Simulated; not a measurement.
# Ni_Mg (+1) in a 72-atom cell of MgH2 (P4_2/mnm), part 2 of 2

Wanted: the geometry of Ni_Mg at charge +1 in MgH2 (P4_2/mnm), and the states that it brings. We take a cell of 72 host atoms with 1 Mg taken out and 1 Ni put in.

Plane-wave PAW DFT, PBEsol; relaxation and single points of a defect supercell at fixed charge in a uniform background.

So far: Starting point; Geometry, PBEsol.

## (2) Geometry, PBEsol (continued)

Level of this step: plane-wave PAW DFT, PBEsol; relaxation of all atoms of a defect supercell at fixed charge in a uniform background.

The steps of the relaxation:

```tsv
step	energy less that of the first step (eV)	largest force component (eV/Å)
1	0.0000	1.4157
2	-1.7848	0.9777
3	-2.4618	0.3099
4	-2.5436	0.1228
5	-2.4989	0.3268
6	-2.5713	0.0669
7	-2.5493	0.1825
8	-2.5796	0.0708
9	-2.5656	0.2255
10	-2.5826	0.0149
```

Relaxation steps 5, 7, 9 were tried and not accepted.

The atoms that moved most (Å, from the sites as typed, ahead of the random displacement, the mean shift of all atoms taken out):

```tsv
atom	dx	dy	dz	length
H54	-0.104	0.090	-0.412	0.435
H28	0.105	-0.089	0.411	0.434
H15	0.260	0.277	-0.003	0.380
H71	-0.262	-0.275	0.003	0.380
H48	-0.072	0.066	0.270	0.287
H34	0.071	-0.066	-0.270	0.287
H69	-0.081	-0.077	-0.001	0.112
H17	0.080	0.077	0.002	0.111
```

The largest force component ends at 0.0149 eV/Å, within the tolerance of 0.02 eV/Å. The energy fell by 2.58 eV, counted from the randomly displaced start.

Neighbours of Ni68 at the end:

```tsv
atom	distance (Å)
H71	1.548
H15	1.548
H28	1.550
H54	1.551
H34	1.680
H48	1.681
Mg56	2.953
Mg62	2.957
```

## (3) Single point on the relaxed structure

The relaxed structure is kept and the sampling changed to a 2×2×2 shifted mesh. This run also reports how far each state near the gap is spread, and the spin density at the nuclei.

The sampling is now a 2×2×2 shifted mesh.

qp1_M1.point/input.yaml reads:

```yaml
crystal:
  checkpoint: "../qp1_M1.relax.run"
  host: checkpoint
total_charge: 1
basis:
  ecutwfc: 420
  xc_grid: 2
hamiltonian:
  xc: pbesol
kpoints:
  mp_grid: { grid: [2, 2, 2], shift: [0.5, 0.5, 0.5] }
magnetization:
  spin_polarized: true
  initial_magnetization: 1
  spin_locking: { lock_magnetization: hard }
scf:
  occupations: { method: fermi_dirac, width: 0.01 }
  max_iter: 80
output:
  forces: true
  eigenvalues: true
  charged_corrections:
    epsilon: [4.16, 4.16, 4.21]
    static_epsilon: [11.89, 11.89, 8.5]
    defect_position: [0.5, 0.5, 0.666667]
  eigenstates: { localisation: true }
  populations: true
  efg: {}
checkpoint:
  read: "../qp1_M1.relax.run"
  write: "../qp1_M1.point.run"
  compress: false
  write_wavefunctions: false
  write_every: 100000
```

The run is started by

```bash
dft run input.yaml --threads 4 --pin off --max-ram 7536MiB --backend cpu --events-out ev --progress --plain --runs-dir out
```

Numbers of over 12 decimals in the logs are rounded to 6 here.

Log:

```text
[...]
crystal.checkpoint: the structure is that of <dir>, a `relax` run, at its step 10: its result, under pbesol at a charge of 1 e; 72 atoms read, 1 with a starting moment; crystal.structure_sha256 for this input is
[...]
Crystal: 72 atoms, lattice volume = 723.489 Å³
Basis set: ecut = 420 eV, 14111 PW (Γ), exchange–correlation on 120×120×128 points (8 copies of the dense FFT grid, shifted against one another)
Bands: 220, of which v1, the nominal top of the filled ones, is band 148 counted from 1 (147 counted from 0)
Symmetry: 1 space group operations
[...]
k-points: 4 of 8 (time reversal used)
[...]
Stability of the state it starts from, as read at its close in the collinear treatment: not read negative (Ritz values of 1 − χ₀K, real part plus size of imaginary part, from 1.0 to 1.2, by its mixing steps under no symmetry); [...]
Starting moments: Σ|m| = 1 μB on 1 of 72 sites; this step starts from the density that it was given
[...]
iter 1 solved again at ethr=2.96e-7 eV; its pass at ethr=3.10e-3 eV (dr2=8.74e-4 eV) is discarded
[...]
SCF iter   7: F=-50548.659657 eV  HF=-50548.659657 eV  |F-HF|=8.59e-10  |Δ(HF+E_count)|=   1.40e-8  Δρ=2.43e-7 (↑2.02e-7 ↓2.43e-7)  dr2=1.29e-9  dr2_m=9.04e-11  M=1.000 μB ∫|m|=1.112 μB  ethr=8.54e-12  ⟨swp⟩=3.0  Hψ=3080  notcnv=0
SCF 1 converged in 7 iterations: F = -50548.659657 eV  dr2 = 1.29e-9
[...]
SCF converged after 7 iterations
[...]
Magnetization: 1.0000 μB (148.0000 up, 147.0000 down)
Absolute magnetization: 1.1112 μB (∫|ρ↑−ρ↓|, with the PAW one-centre terms)
[...]
Per-site moments (μB) at R_I (Å): [(-1.2110979701656578e-5, 0.795239), (0.000144864, 0.798844), (-0.000296793, 0.782797), [... 69 left out ...]
Free energy (F): -50548.659657 eV
[...]
Internal energy: -50548.659657 eV  (E = F + TS)
E sigma→0 (E₀):  -50548.659657 eV
Fermi energy:    3.967706 (↑ 3.967706, ↓ 3.178599) eV
[...]
--- Forces (eV/Å), atoms counted from 1 ---
  atom   1  Mg    -0.00363971    -0.00271516     0.00178994
  atom   2  Mg    -0.00014586     0.00030769     0.00874675
  [... 12 atoms left out ...]
  atom  15  H      0.01682335     0.01344690    -0.00115386
  [... 12 atoms left out ...]
  atom  28  H     -0.02306869     0.01797319    -0.01951578
  [... 5 atoms left out ...]
  atom  34  H     -0.00674370     0.00590439    -0.00962673
  [... 13 atoms left out ...]
  atom  48  H      0.00379902    -0.00168061     0.00877595
  [... 5 atoms left out ...]
  atom  54  H      0.02040953    -0.01720085     0.02021287
  [... 1 atom left out ...]
  atom  56  Mg     0.00423184    -0.00203412     0.00563262
  [... 4 atoms left out ...]
  atom  61  Mg     0.00291186    -0.00279944    -0.02339749
  atom  62  Mg    -0.00311182     0.00053009     0.00509609
  [... 5 atoms left out ...]
  atom  68  Ni     0.00590567    -0.00519118    -0.00470566
  [... 2 atoms left out ...]
  atom  71  H     -0.01681045    -0.01312089     0.00335604
  [... 1 atom left out ...]
  max |Σ_I F_I| component: 1.59e-6 eV/Å
--- PAW observables at the nuclei: V_zz in 10²¹ V/m², potentials from the cell's mean, atoms counted from 1 ---
  [... 28 lines on atoms farther from the defect left out ...]
  atom  15  H  V_zz =    +1.118682   η = 0.2608   by run symmetry: allowed
            electrostatic potential = -37.102704 V   contact ρ = 2.694282 e/Å³   contact ρ_s (e/Å³): all electrons -0.001567, valence -0.001613
  [... 24 lines on atoms farther from the defect left out ...]
  atom  28  H  V_zz =    +1.054576   η = 0.3449   by run symmetry: allowed
[...]
atom  34  H  V_zz =    -0.565568   η = 0.9988   by run symmetry: allowed
[...]
atom  48  H  V_zz =    +0.564056   η = 0.9963   by run symmetry: allowed
[...]
atom  54  H  V_zz =    +1.052750   η = 0.3465   by run symmetry: allowed
[...]
atom  56  Mg V_zz =    +1.503496   η = 0.4204   by run symmetry: allowed
[...]
atom  61  Mg V_zz =    +1.450290   η = 0.0586   by run symmetry: allowed
[...]
atom  62  Mg V_zz =    +1.502049   η = 0.4331   by run symmetry: allowed
[...]
atom  68  Ni V_zz =    -5.383042   η = 0.1151   by run symmetry: allowed
[...]
atom  71  H  V_zz =    +1.119033   η = 0.2610   by run symmetry: allowed
[...]
F Makov-Payne    = n/a  (the rows are of the electrons' constant alone; dft place-levels tells what screens the charge)
[...]
--- Band table (eV; the first three rows and the last of 8) ---
[...]
[... further k-points left out ...]
--- Löwdin populations: 72 sites ---
  site symbol       q [e]    m [muB]
     0     Mg      8.5589    -0.0002
     1     Mg      8.5564     0.0007
  [... 12 atoms left out ...]
    14      H      1.3853     0.0111
  [... 12 atoms left out ...]
    27      H      1.3982     0.0330
  [... 5 atoms left out ...]
    33      H      1.4944     0.1256
  [... 13 atoms left out ...]
    47      H      1.4942     0.1260
  [... 5 atoms left out ...]
    53      H      1.3986     0.0330
  [... 1 atom left out ...]
    55     Mg      8.5553     0.0072
  [... 4 atoms left out ...]
    60     Mg      8.5687     0.0022
    61     Mg      8.5553     0.0072
  [... 5 atoms left out ...]
    67     Ni     17.3666     0.4181
  [... 2 atoms left out ...]
    70      H      1.3854     0.0111
  [... 1 atom left out ...]
  spilling = 0.007201 (of n_electrons = 295.000000)
```

The job ended after 3 min (4 threads of Arm Neoverse N1, shared host; peak memory 3.3 GiB; 11 min of CPU time).

In the SCF lines HF is the Harris–Foulkes energy and dr2 the Hartree energy of the density residual, in eV; the loop may stop once dr2 is under the threshold and the program's other checks hold. Hψ counts applications of the Hamiltonian.

Under PBEsol at a 2×2×2 shifted mesh the largest force component on this structure is 0.02 eV/Å.

States next to the filling edge at the first k-point, on the run's own zero (eigenstates.tsv). The participation number counts the atoms that a state is spread over, of 72; bands count from 0.

```tsv
spin	band	energy (eV)	occupation	participation	largest share on	share
down	141	1.660	1.00	22.2	Ni68	0.16
down	142	1.681	1.00	23.5	H36	0.07
down	143	1.780	1.00	22.7	H60	0.09
down	144	1.803	1.00	16.3	H42	0.15
down	145	1.847	1.00	33.6	H17	0.06
down	146	1.975	1.00	42.5	H11	0.04
down	147	4.373	0.00	5.9	Ni68	0.38
down	148	4.446	0.00	8.1	Ni68	0.30
down	149	5.874	0.00	67.4	Mg19	0.02
down	150	6.472	0.00	66.1	Mg62	0.03
down	151	6.567	0.00	42.1	Mg14	0.06
up	142	1.650	1.00	24.4	H36	0.07
up	143	1.768	1.00	23.4	H60	0.08
up	144	1.794	1.00	16.2	H42	0.15
up	145	1.833	1.00	33.5	H17	0.07
up	146	1.962	1.00	41.7	H11	0.05
up	147	3.692	1.00	6.7	Ni68	0.33
up	148	4.240	0.00	8.6	Ni68	0.28
up	149	5.849	0.00	67.6	Mg19	0.02
up	150	6.428	0.00	58.4	Mg62	0.04
up	151	6.537	0.00	44.4	Mg14	0.06
up	152	6.561	0.00	62.1	Mg56	0.03
```

Under PBEsol at the first k-point of a 2×2×2 shifted mesh, the highest filled state is spin up, spread over 7 of 72 atoms, and the lowest empty one, 0.55 eV above it, is spin up, spread over 9 of 72 atoms.

Löwdin populations of the atoms near the centre, and their excess over far atoms of the same element, which can also hold differences between inequivalent host sites (the log counts sites from 0):

```tsv
atom	distance from the centre (Å)	electrons	excess
Ni68	0.01	17.367	-
H71	1.54	1.385	-0.285
H28	1.55	1.398	-0.272
H54	1.55	1.399	-0.271
H15	1.55	1.385	-0.285
H34	1.68	1.494	-0.176
H48	1.68	1.494	-0.176
Mg56	2.95	8.555	-0.003
```

The largest moments in the atoms' spheres: Ni68 0.43, H48 0.05, H34 0.05, Mg43 0.01, Mg31 0.01, H54 0.01 μB.

Contact couplings A = (2/3) μ0 ge μB gN μN ρs / (2S h), for each element's most abundant magnetic isotope:

```tsv
atom	isotope	distance from the centre (Å)	contact spin density (e/Å³)	A (MHz)
H48	1H	1.68	0.173	114.5
H34	1H	1.68	0.172	114.0
Ni68	61Ni	0.01	-0.684	40.5
Mg43	25Mg	3.49	0.387	-15.7
Mg31	25Mg	3.49	0.386	-15.7
H54	1H	1.55	0.0191	12.7
H28	1H	1.55	0.0191	12.6
H45	1H	4.50	0.0127	8.4
H23	1H	4.50	0.0126	8.4
H47	1H	4.50	0.0126	8.4
```

From the caveats of place-levels on the PBEsol run of this state at a 2×2×2 shifted mesh, each cut to its opening words:

- charge +1 (1 μB): its displacements don't fall off away from the defect: farther atoms stand 0.026 Å off the host's places

## (4) Results

| Property | Result |
| --- | --- |
| charge | +1 |
| total moment | 1.00 μB, locked in the input |
| energy gained in the first finished relaxation of this state as set up | 2.58 eV, from the randomly displaced start |
| largest displacement from the ideal sites | 0.43 Å |
| neighbours of Ni68 | H 1.55, H 1.55, H 1.55, H 1.55, H 1.68, H 1.68 Å |
| correction by place-levels, image charge and alignment (PBEsol) | 0.24 eV |
| move of Ni68 off its site | 0.00 Å |
| highest filled state at the first k-point | spin up, spread over 7 of 72 atoms |
| lowest empty state at the first k-point | 0.55 eV above it, spin up, spread over 9 of 72 atoms |
| largest moment in an atom's sphere | 0.43 μB on Ni68 |
| largest contact hyperfine coupling | 115 MHz (1H, H48) |

What this shows: At charge +1 the cell relaxes by 2.58 eV from its start (a figure that depends in part on that start) in its first finished relaxation; after the last one (PBEsol) atoms stand up to 0.43 Å from the ideal sites; at the first k-point the highest filled state is spread over 7 of 72 atoms and the lowest empty one lies 0.55 eV above it. place-levels (PBEsol) holds charge +1 at 1 μB (lowest) and 3 μB (1.82 eV over the lowest), and puts (+1/0) at 1.72 eV above the valence top, with a gap of 3.47 eV. The energy fell by 2.583 eV from the randomly displaced start; against the sites as typed, H54 ends farthest off, by 0.43 Å, once the mean shift is taken out. Against a neutral run at the same places, place-levels reads the difference in charge as narrow (1.40 Å where it is widest against the cell, wide from 1.56 Å); the carrier so read can be that of either run. What this leaves open: the images are only 9.0 Å apart; PBEsol makes the gap too small and tends to spread out bound carriers.

[Logs are printed without paths, hosts, clocks, repeated set-up lines and the standing remarks that a program may print on its own settings, such as how far it seeks lower states.]

[Hosts, paths, dates, database ids (printed as entryN), source tags and the programs' standing remarks are cut or masked in the printed files.]

[A defect's name tells the site on which it was built; relaxed atoms can leave that site.]

[For some hosts the program warned that the k-mesh of the response run may be too coarse for force constants and the static dielectric constant; such warnings are not shown here.]
